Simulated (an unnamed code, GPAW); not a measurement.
# Polarisability and absorbance of two-dimensional Te2Pt, part 2 of 2

Aim: how much light one layer of Te2Pt absorbs, and at which energies. The cell is first relaxed with the unnamed code.

GPAW 26.7.0; DFT, RPBE, plane-wave PAW (GPAW data sets), scalar-relativistic, RPA, optical limit.

So far: The structure; Relaxation.

## (3) Ground state

First the ground state: is it a metal or has it a gap?

This step: DFT, RPBE, plane-wave PAW (GPAW data sets), scalar-relativistic, ground state (GPAW 26.7.0).

The cell differs from the one that the last finished run ended in (c 29.001 → 18.601 Å).

File gs.py:

```python
from ase import Atoms
from ase.dft.bandgap import bandgap
from gpaw import GPAW, PW, FermiDirac

atoms = Atoms(['Pt', 'Te', 'Te'],
              cell=[[4.057287572582, 0.000000000000, 0.000000000000],
                    [-2.028643786291, 3.513714108315, 0.000000000000],
                    [0.000000000000, 0.000000000000, 18.600500000000]],
              scaled_positions=[[0.333333333333, 0.666666666667, 0.500000000000],
                                [0.000000000000, 0.000000000000, 0.574702136300],
                                [0.666666666667, 0.333333333333, 0.425297863700]],
              pbc=[True, True, False])
atoms.calc = GPAW(mode=PW(400), xc='RPBE', kpts={'size': (6, 6, 1), 'gamma': True},
                  occupations=FermiDirac(0.05), maxiter=150, txt='gs.txt')
print('energy (eV)', atoms.get_potential_energy())
print('Fermi level (eV)', atoms.calc.get_fermi_level())
print('valence electrons', atoms.calc.get_number_of_electrons())
print('gap (eV)', bandgap(atoms.calc, output=None)[0])
print('direct gap (eV)', bandgap(atoms.calc, direct=True, output=None)[0])
atoms.calc.write('gs.gpw')
```

Command:

```bash
OMP_NUM_THREADS=1 python gs.py
```

Numbers of over 12 decimals in the logs are rounded to 6 here.

Output:

```text
__  _  _
 | _ |_)|_||  |
 |__||  | ||/\| - 26.7.0

Versions:
  Python: 3.12.14
  ASE:    3.29.0
  Numpy:  2.5.5
  Scipy:  1.18.1
  Libxc:  7.0.0

Input parameters:
  mode=PW(ecut=400.0),
  kpts=MonkhorstPack(size=(6, 6, 1), gamma=True),
  maxiter=150,
  occupations=Occupations(name='fermi-dirac', width=0.05, fixmagmom=False),
  xc=XC(name='RPBE')

Diagonalizing LCAO Hamiltonian
Converting LCAO to pw mode

       TePt

             Te

Atoms  # Å, Bohr magnetons
|   | symbol |         x |        y |         z |    initial magnetic moments |
| 0 |     Pt | -0.000000 | 2.342476 |  9.300250 | ( 0.0000,  0.0000,  0.0000) |
| 1 |     Te |  0.000000 | 0.000000 | 10.689747 | ( 0.0000,  0.0000,  0.0000) |
| 2 |     Te |  2.028644 | 1.171238 |  7.910753 | ( 0.0000,  0.0000,  0.0000) |

Unit cell  # Å
| periodic |         x |        y |         z |   lengths |     angles |
|      yes |  4.057288 | 0.000000 |  0.000000 |  4.057288 |  90.000000 |
|      yes | -2.028644 | 3.513714 |  0.000000 |  4.057288 |  90.000000 |
|       no |  0.000000 | 0.000000 | 18.600500 | 18.600500 | 120.000000 |

Number of symmetries: 6
Symmetry operations  # r_c * U_cc + t_c -> r_c
|   | kind |            matrix            |
| 0 |  σ   |  1, 1, 0,  0,-1, 0,  0, 0, 1 |
| 1 |  E   |  1, 0, 0,  0, 1, 0,  0, 0, 1 |
| 2 |  C3  |  0, 1, 0, -1,-1, 0,  0, 0, 1 |
| 3 |  σ   |  0,-1, 0, -1, 0, 0,  0, 0, 1 |
| 4 |  σ   | -1, 0, 0,  1, 1, 0,  0, 0, 1 |
| 5 |  C3  | -1,-1, 0,  1, 0, 0,  0, 0, 1 |

BZ-sampling:
  Number of BZ points: 36
  Number of IBZ points: 7

  Monkhorst-Pack size: [6, 6, 1]
  Monkhorst-Pack shift: [0.083333, 0.083333, 0.0]

K-points  # in reciprocal-cell coordinates
|   |                                coordinates |     weight |
| 0 | (  0.00000000,   0.00000000,   0.00000000) | 0.02777778 |
| 1 | (  0.16666667,   0.00000000,   0.00000000) | 0.16666667 |
| 2 | (  0.33333333,  -0.16666667,   0.00000000) | 0.16666667 |
| 3 | (  0.33333333,   0.00000000,   0.00000000) | 0.16666667 |
| 4 | (  0.33333333,   0.33333333,   0.00000000) | 0.05555556 |
| 5 | (  0.50000000,   0.33333333,   0.00000000) | 0.33333333 |
| 6 | (  0.50000000,   0.50000000,   0.00000000) | 0.08333333 |

Plane wave coefficients: 4849
Cutoff: 400.0 eV

Spin-components: 1 (collinear spins)
Bands:           20
Projectors:      16
Spin-degeneracy: 2
Datatype:        complex128

Parallelization:
  kpt:    1
  domain: 1
  band:   1

Density:
  Valence electrons: 28.0
  Components: 1
  Grid points: [20 20 90]
  Charge: 0.0  # |e|

Potential:
  Grid points: [20 20 90]

species:
  Pt:
    name:    Platinum
    id:
    Z:       78.0
    valence: 16
    core:    62
    charge:  0.0  # [|e|]
    compensation charges:
      type: gauss
      rc: 0.41  # [Å]
      lmax: 2
    cutoffs:
      filter: 2.26  # [Å]
      core: 2.26  # [Å]
    projectors
    | kind |    occ | energy [eV] | rcut [Å] |
    |   6s |  1.000 |      -5.516 |    1.307 |
    |   5p |  6.000 |     -55.971 |    1.371 |
    |   6p |  0.000 |      -0.856 |    1.371 |
    |   5d |  9.000 |      -6.087 |    1.307 |
    |    s |        |      21.695 |    1.307 |
    |    d |        |      21.125 |    1.307 |

    Using partial waves for Pt as LCAO basis

  Te:
    name:    Tellurium
    id:
    Z:       52.0
    valence: 6
    core:    46
    charge:  0.0  # [|e|]
    compensation charges:
      type: gauss
      rc: 0.36  # [Å]
      lmax: 2
    cutoffs:
      filter: 2.09  # [Å]
      core: 3.17  # [Å]
    projectors
    | kind |    occ | energy [eV] | rcut [Å] |
    |   5s |  2.000 |     -15.026 |    1.180 |
    |   5p |  4.000 |      -5.917 |    1.196 |
    |    s |        |      12.185 |    1.180 |
    |    p |        |      21.294 |    1.196 |
    |    d |        |       0.000 |    1.238 |

    Using partial waves for Te as LCAO basis

Reference energy: -869989.524291  # eV

eigensolver:
  PPCG
  Converge bands: occupied
  niter=2

density mixing:
  MSR1-Mixer
  Pratt-step length: 0.05
  Maximum mixing coefficient: 0.75
  Old densities: 10
  SVD Regularization: 0.005
  Good broyden scale: 1.0
  Trust region scale: 1.0
  Backstep threshold: 4.0
  History deletion threshold: 6.0
  Fourier metric: weight=20.0, sigma=0.015

occupation numbers:
  Fermi-Dirac:
    width: 0.0500  # eV

poisson solver:
  ecut: 3200.0  # eV

xc functional:
  name: RPBE with 2 nearest neighbor stencil

convergence criteria:
- Maximum [total energy] change in last 3 cyles: 0.0005 eV / valence electron
- Maximum integral of absolute [dens]ity change: 0.0001 electrons / valence electron
- Maximum integral of absolute [eigenst]ate change: 4e-08 eV^2 / valence electron
maximum number of iterations: 150

SCF iterations
|iter     |      energy | eigst |  dens |
|iter:   1||  -13.197482 | +0.18 |       |
|iter:   2||  -13.026424 | -1.43 | -1.12 |
|iter:   3||  -12.701661 | -1.61 | -1.17 |
|iter:   4||  -12.676415 | -2.48 | -1.50 |
|iter:   5||  -12.673393 | -2.79 | -1.92 |
|iter:   6||  -12.673443c| -3.39 | -2.52 |
|iter:   7||  -12.673752c| -3.85 | -2.96 |
|iter:   8||  -12.673676c| -4.43 | -3.13 |
|iter:   9||  -12.673686c| -4.76 | -3.64 |
|iter:  10||  -12.673688c| -5.27 | -4.32c|
|iter:  11||  -12.673689c| -5.64 | -4.78c|
|iter:  12||  -12.673689c| -6.13 | -5.57c|
|iter:  13||  -12.673689c| -6.52 | -5.86c|
|iter:  14||  -12.673689c| -7.02 | -6.17c|
|iter:  15||  -12.673689c| -7.43c| -6.41c|

Converged in 15 steps
Energy contributions relative to reference atoms: (reference = -869989.524291)

Energy contributions:
  Kinetic:          -3.892178
  Coulomb:           0.433493
  Zero:             -0.214897
  External:          0.000000
  Xc:               -9.000100
  Entropy:          -0.000013
  Spinorbit:         0.000000
  ----------------------------
  Free energy:     -12.673695
  Extrapolated:    -12.673689

dipole moment: (-7.734228, -15.466964, -0.000520)  # |e|*Ang

Fermi level: -0.707
Eigenvalues  # (at kpt = [0.000, 0.000, 0.000])
| band index |      eig [eV] | occ [0-2] |
|          0 |       -54.181 |     2.000 |
|        ... |               |           |
|          6 |        -6.045 |     2.000 |
|          7 |        -6.017 |     2.000 |
|          8 |        -4.349 |     2.000 |
|          9 |        -4.349 |     2.000 |
|         10 |        -2.973 |     2.000 |
|         11 |        -1.717 |     2.000 |
|         12 |        -1.173 |     2.000 |
|         13 |        -1.173 |     2.000 |
|         14 |         1.086 |     0.000 |
|         15 |         1.086 |     0.000 |
|         16 |         2.577 |     0.000 |
|         17 |         2.937 |     0.000 |
|         18 |         3.485 |     0.000 |
|         19 |         3.676 |     0.000 |

Gap: 1.001 eV
Transition (v -> c):
  (s=0, k=0, n=13, [0.00, 0.00, 0.00]) -> (s=0, k=1, n=14, [0.17, 0.00, 0.00])
Direct/indirect transitions are different
Direct gap: 1.191 eV
Transition at: (s=0, k=1, n=13, [0.17, 0.00, 0.00])
vacuum-level: 3.586  # V

--- standard output ---
energy (eV) -12.673689
Fermi level (eV) -0.707168
valence electrons 28.0
gap (eV) 1.001225
direct gap (eV) 1.191467
```

Read-outs, printed or worked out from the files:

```
energy                 : -12.67 eV
Fermi energy           : -0.7072 eV
gap on the k-mesh      : 1.001 eV
direct gap on the mesh : 1.191 eV
electrons              : 28
```

There is a gap, 1.00 eV on this mesh (points off the mesh can give less), so no carriers' term is needed.

## (4) Bands for the response

The response needs many more empty bands than the density does.

This step: DFT, RPBE, plane-wave PAW (GPAW data sets), scalar-relativistic, bands at fixed density (GPAW 26.7.0).

File nscf.py:

```python
from ase.dft.bandgap import bandgap
from gpaw import GPAW, FermiDirac

calc = GPAW('gs.gpw').fixed_density(kpts={'size': (18, 18, 1), 'gamma': True}, nbands=62, convergence={'bands': 56},
                                    occupations=FermiDirac(0.001), txt='nscf.txt')
print('gap (eV)', bandgap(calc, output=None)[0])
print('direct gap (eV)', bandgap(calc, direct=True, output=None)[0])
print('top band over the Fermi level (eV)', min(calc.get_eigenvalues(kpt=k)[55] for k in range(len(calc.get_ibz_k_points()))) - calc.get_fermi_level())
calc.write('full.gpw', mode='all')
```

Command:

```bash
OMP_NUM_THREADS=1 python nscf.py
```

Output:

```text
Diagonalizing LCAO Hamiltonian
Converting LCAO to pw mode
convergence criteria:
- Maximum integral of absolute [eigenst]ate change: 4e-08 eV^2 / valence electron
maximum number of iterations: 150

SCF iterations
|iter     |      energy | eigst |  dens |
|iter:   1||             | +3.47 |       |
|iter:   2||             | +2.09 |       |
|iter:   3||             | +1.11 |       |
|iter:   4||             | -0.07 |       |
|iter:   5||             | -1.07 |       |
|iter:   6||             | -1.95 |       |
|iter:   7||             | -2.69 |       |
|iter:   8||             | -3.46 |       |
|iter:   9||             | -4.15 |       |
|iter:  10||             | -4.88 |       |
|iter:  11||             | -5.53 |       |
|iter:  12||             | -6.22 |       |
|iter:  13||             | -6.75 |       |
|iter:  14||             | -7.17 |       |
|iter:  15||             | -7.55c|       |
SCF steps: 15
  __  _  _
 | _ |_)|_||  |
 |__||  | ||/\| - 26.7.0

Versions:
  Python: 3.12.14
  ASE:    3.29.0
  Numpy:  2.5.5
  Scipy:  1.18.1
  Libxc:  7.0.0

Input parameters:
  mode=PW(ecut=400.0),
  convergence={'bands': 56},
  gpts=array([20, 20, 90]),
  kpts=MonkhorstPack(size=(18, 18, 1), gamma=True),
  maxiter=150,
  nbands=62,
  occupations=Occupations(name='fermi-dirac', width=0.001, fixmagmom=False),
  parallel={},
  xc=XC(name='RPBE')

--- standard output ---
gap (eV) 0.774027
direct gap (eV) 1.002761
top band over the Fermi level (eV) 16.992124
```

Numbers from this step:

```
gap on the k-mesh      : 0.7740 eV
direct gap on the mesh : 1.003 eV
```

## (5) Dielectric function, RPA

Local fields let the induced charge screen the field inside the cell, which as a rule lowers ε, most along directions where the density is uneven.

This step: DFT, RPBE, plane-wave PAW (GPAW data sets), scalar-relativistic, RPA, optical limit (GPAW 26.7.0).

File df.py:

```python
from gpaw.response.df import DielectricFunction

df = DielectricFunction('full.gpw', frequencies={'type': 'nonlinear', 'domega0': 0.03, 'omega2': 8},
                        ecut=50,
                        eta=0.1,
                        nbands=56,
                        truncation='2D',
                        txt='df.txt')
for direction in ['x', 'z']:
    df.get_polarizability(xc='RPA', direction=direction, filename=f'df_{direction}.csv')
```

Command:

```bash
OMP_NUM_THREADS=1 python df.py
```

Output:

```text
Using integrator: PointIntegrator
NonLinearFrequencyDescriptor(from 0.000 to 72.254 eV, 509 points)
Nonperiodic BCs:  [False False  True]
Using integrator: PointIntegrator
NonLinearFrequencyDescriptor(from 0.000 to 72.254 eV, 509 points)
Nonperiodic BCs:  [False False  True]

Calculating chi0 body with:
    Ground state adapter containing:
    Number of spins: 1
    Number of kpoints: 324
    Number of irreducible kpoints: 37
    Number of completely occupied states: 14
    Number of partially occupied states: 14

    Linear response parametrization:
    q_c: [0.0, 0.0, 0.0]
    Number of frequency points: 509
    Planewave cutoff: 50.0
    Number of bands: 56
    Number of planewaves: 219
    Broadening (eta): 0.1

Integrating chi0 body.

Symmetries of q_c:
    Direct symmetries (Uq -> q): 6
    Indirect symmetries (TUq -> q): 6
In total 12 allowed symmetries.

37 groups of equivalent kpoints. 88.580247% reduction.

Integral kind: spectral function

Calculating chi0 optical extensions with:
    Ground state adapter containing:
    Number of spins: 1
    Number of kpoints: 324
    Number of irreducible kpoints: 37
    Number of completely occupied states: 14
    Number of partially occupied states: 14

    Linear response parametrization:
    Number of frequency points: 509
    Planewave cutoff: 50.0
    Number of bands: 56
    Number of planewaves: 219
    Broadening (eta): 0.1
Integrating chi0 head and wings.

Symmetries of q_c:
    Direct symmetries (Uq -> q): 6
    Indirect symmetries (TUq -> q): 6
In total 12 allowed symmetries.

37 groups of equivalent kpoints. 88.580247% reduction.

Integral kind: spectral function wings
```

This step gave:

| Quantity | Value |
| --- | --- |
| static polarisability along x | 10.34 Å |
| strongest absorbance peak | 5.203 eV |
| peak absorbance | 16.61 % |

The absorbance of the free sheet, E ∥ x has structure finer than the step of the table below, so its rows give means over 0.5 eV, whole bins alone (the curve runs from 0 to 17.0 eV). Peaks (eV: height): 1.45: 11.7, 2.24: 10.5, 3.38: 10.9, 5.22: 16.6, 9.96: 8.63.

Values under the direct gap are tails of Lorentzian lines. Absorbance of the free sheet, E ∥ x against photon energy; means over each step:

```
photon energy (eV)  absorbance of the free sheet, E ∥ x (%)
               0.5                                    0.234
               1.0                                     4.68
               1.5                                     10.3
               2.0                                     9.24
               2.5                                     9.69
               3.0                                     8.47
               3.5                                     8.48
               4.0                                     5.48
               4.5                                     8.57
               5.0                                     13.9
               5.5                                     15.2
               6.0                                     12.2
               6.5                                     7.16
               7.0                                     5.67
               7.5                                     4.36
               8.0                                     4.61
               8.5                                     5.92
               9.0                                     6.39
               9.5                                     7.01
              10.0                                     8.15
              10.5                                     7.01
              11.0                                     6.95
              11.5                                     5.77
              12.0                                     5.15
              12.5                                     4.76
              13.0                                     5.04
              13.5                                     5.32
              14.0                                     4.59
              14.5                                     4.45
              15.0                                     4.01
              15.5                                     3.91
              16.0                                     3.52
              16.5                                     3.12
```

The Im polarisability per area has structure finer than the step of the table below, so its rows give means over 0.5 eV, whole bins alone (the curve runs from 0 to 17.0 eV). Peaks (eV: height): E ∥ x 1.45: 14.4, 2.24: 8.23, 5.17: 6.06; E ∥ z 4.65: 0.163, 11.33: 0.333, 16.13: 0.600.

Values under the direct gap are tails of Lorentzian lines. The Im polarisability per area by photon energy; means over each step:

```
photon energy (eV)  E ∥ x (Å)  E ∥ z (Å)
               0.5      0.641     6.4e-4
               1.0       7.32    0.00184
               1.5       12.3    0.00800
               2.0       8.10     0.0272
               2.5       6.79     0.0274
               3.0       4.87     0.0314
               3.5       4.22     0.0509
               4.0       2.29     0.0450
               4.5       3.28      0.123
               5.0       5.11      0.103
               5.5       5.18     0.0899
               6.0       3.68      0.120
               6.5       1.89      0.121
               7.0       1.35      0.114
               7.5      0.957      0.137
               8.0      0.948      0.127
               8.5       1.16      0.153
               9.0       1.19      0.178
               9.5       1.25      0.198
              10.0       1.40      0.193
              10.5       1.13      0.223
              11.0       1.07      0.284
              11.5      0.839      0.309
              12.0      0.713      0.263
              12.5      0.628      0.290
              13.0      0.642      0.262
              13.5      0.655      0.229
              14.0      0.541      0.278
              14.5      0.505      0.324
              15.0      0.438      0.409
              15.5      0.413      0.479
              16.0      0.359      0.563
              16.5      0.307      0.512
```

Re polarisability per area against photon energy:

```
photon energy (eV)  E ∥ x (Å)  E ∥ z (Å)
               0.0       10.3      0.425
               0.5       11.5      0.427
               1.0       16.6      0.432
               1.5       3.29      0.442
               2.0       1.03      0.451
               2.5      0.583      0.439
               3.0      0.217      0.457
               3.5      -1.66      0.459
               4.0      0.109      0.467
               4.5       2.12      0.507
               5.0       1.72      0.423
               5.5      -1.42      0.458
               6.0      -2.88      0.447
               6.5      -2.52      0.443
               7.0      -1.72      0.453
               7.5      -1.18      0.452
               8.0     -0.695      0.448
               8.5     -0.546      0.480
               9.0     -0.696      0.483
               9.5     -0.449      0.459
              10.0     -0.708      0.466
              10.5     -0.848      0.512
              11.0     -0.883      0.471
              11.5     -0.875      0.407
              12.0     -0.817      0.407
              12.5     -0.707      0.436
              13.0     -0.624      0.381
              13.5     -0.694      0.457
              14.0     -0.705      0.522
              14.5     -0.652      0.507
              15.0     -0.646      0.524
              15.5     -0.625      0.505
              16.0     -0.631      0.446
              16.5     -0.593      0.303
```

## (6) Summary of results

| Property | Result |
| --- | --- |
| static polarisability along x | 10.3 Å |
| strongest absorbance peak | 5.20 eV |
| peak absorbance | 16.6 % |

**Reading.** At this level (RPBE, RPA) the Te2Pt sheet has a static in-plane polarisability of 10.34 Å and absorbs 10.5 % of green light at normal incidence. In the base run the highest peak of the absorbance is 16.6 % of normally incident light, at 5.20 eV (E ∥ x, up to 17 eV). On the mesh the gap is 0.77 eV and the least direct gap 1.00 eV, so on this mesh the band edges lie at different points. Excitons and phonon-assisted transitions are missing; RPBE gaps are as a rule too small, which pulls the onset down and the polarisability up. Spin-orbit coupling is left out although heavy atoms are present. The sum runs over mesh points, so small or evenly spaced maxima can still be ripples of the mesh. The curves end at 17 eV, about where the summed bands run out. GPAW gives the polarisability directly, with the Coulomb interaction cut off across the sheet. In this version of GPAW the matrix elements of the optical limit are incomplete, which can lower ε − 1 by up to a tenth where first-row anions or d states rule, and shift it by more in d metals.

[Machine, clock and banner lines and Python warnings are left out of the logs.]

[Logs are printed without paths, hosts, clocks, repeated set-up lines and the standing remarks that a program may print on its own settings, such as how far it seeks lower states.]

[Hosts, paths, dates, database ids (printed as entryN), source tags and the programs' standing remarks are cut or masked in the printed files.]
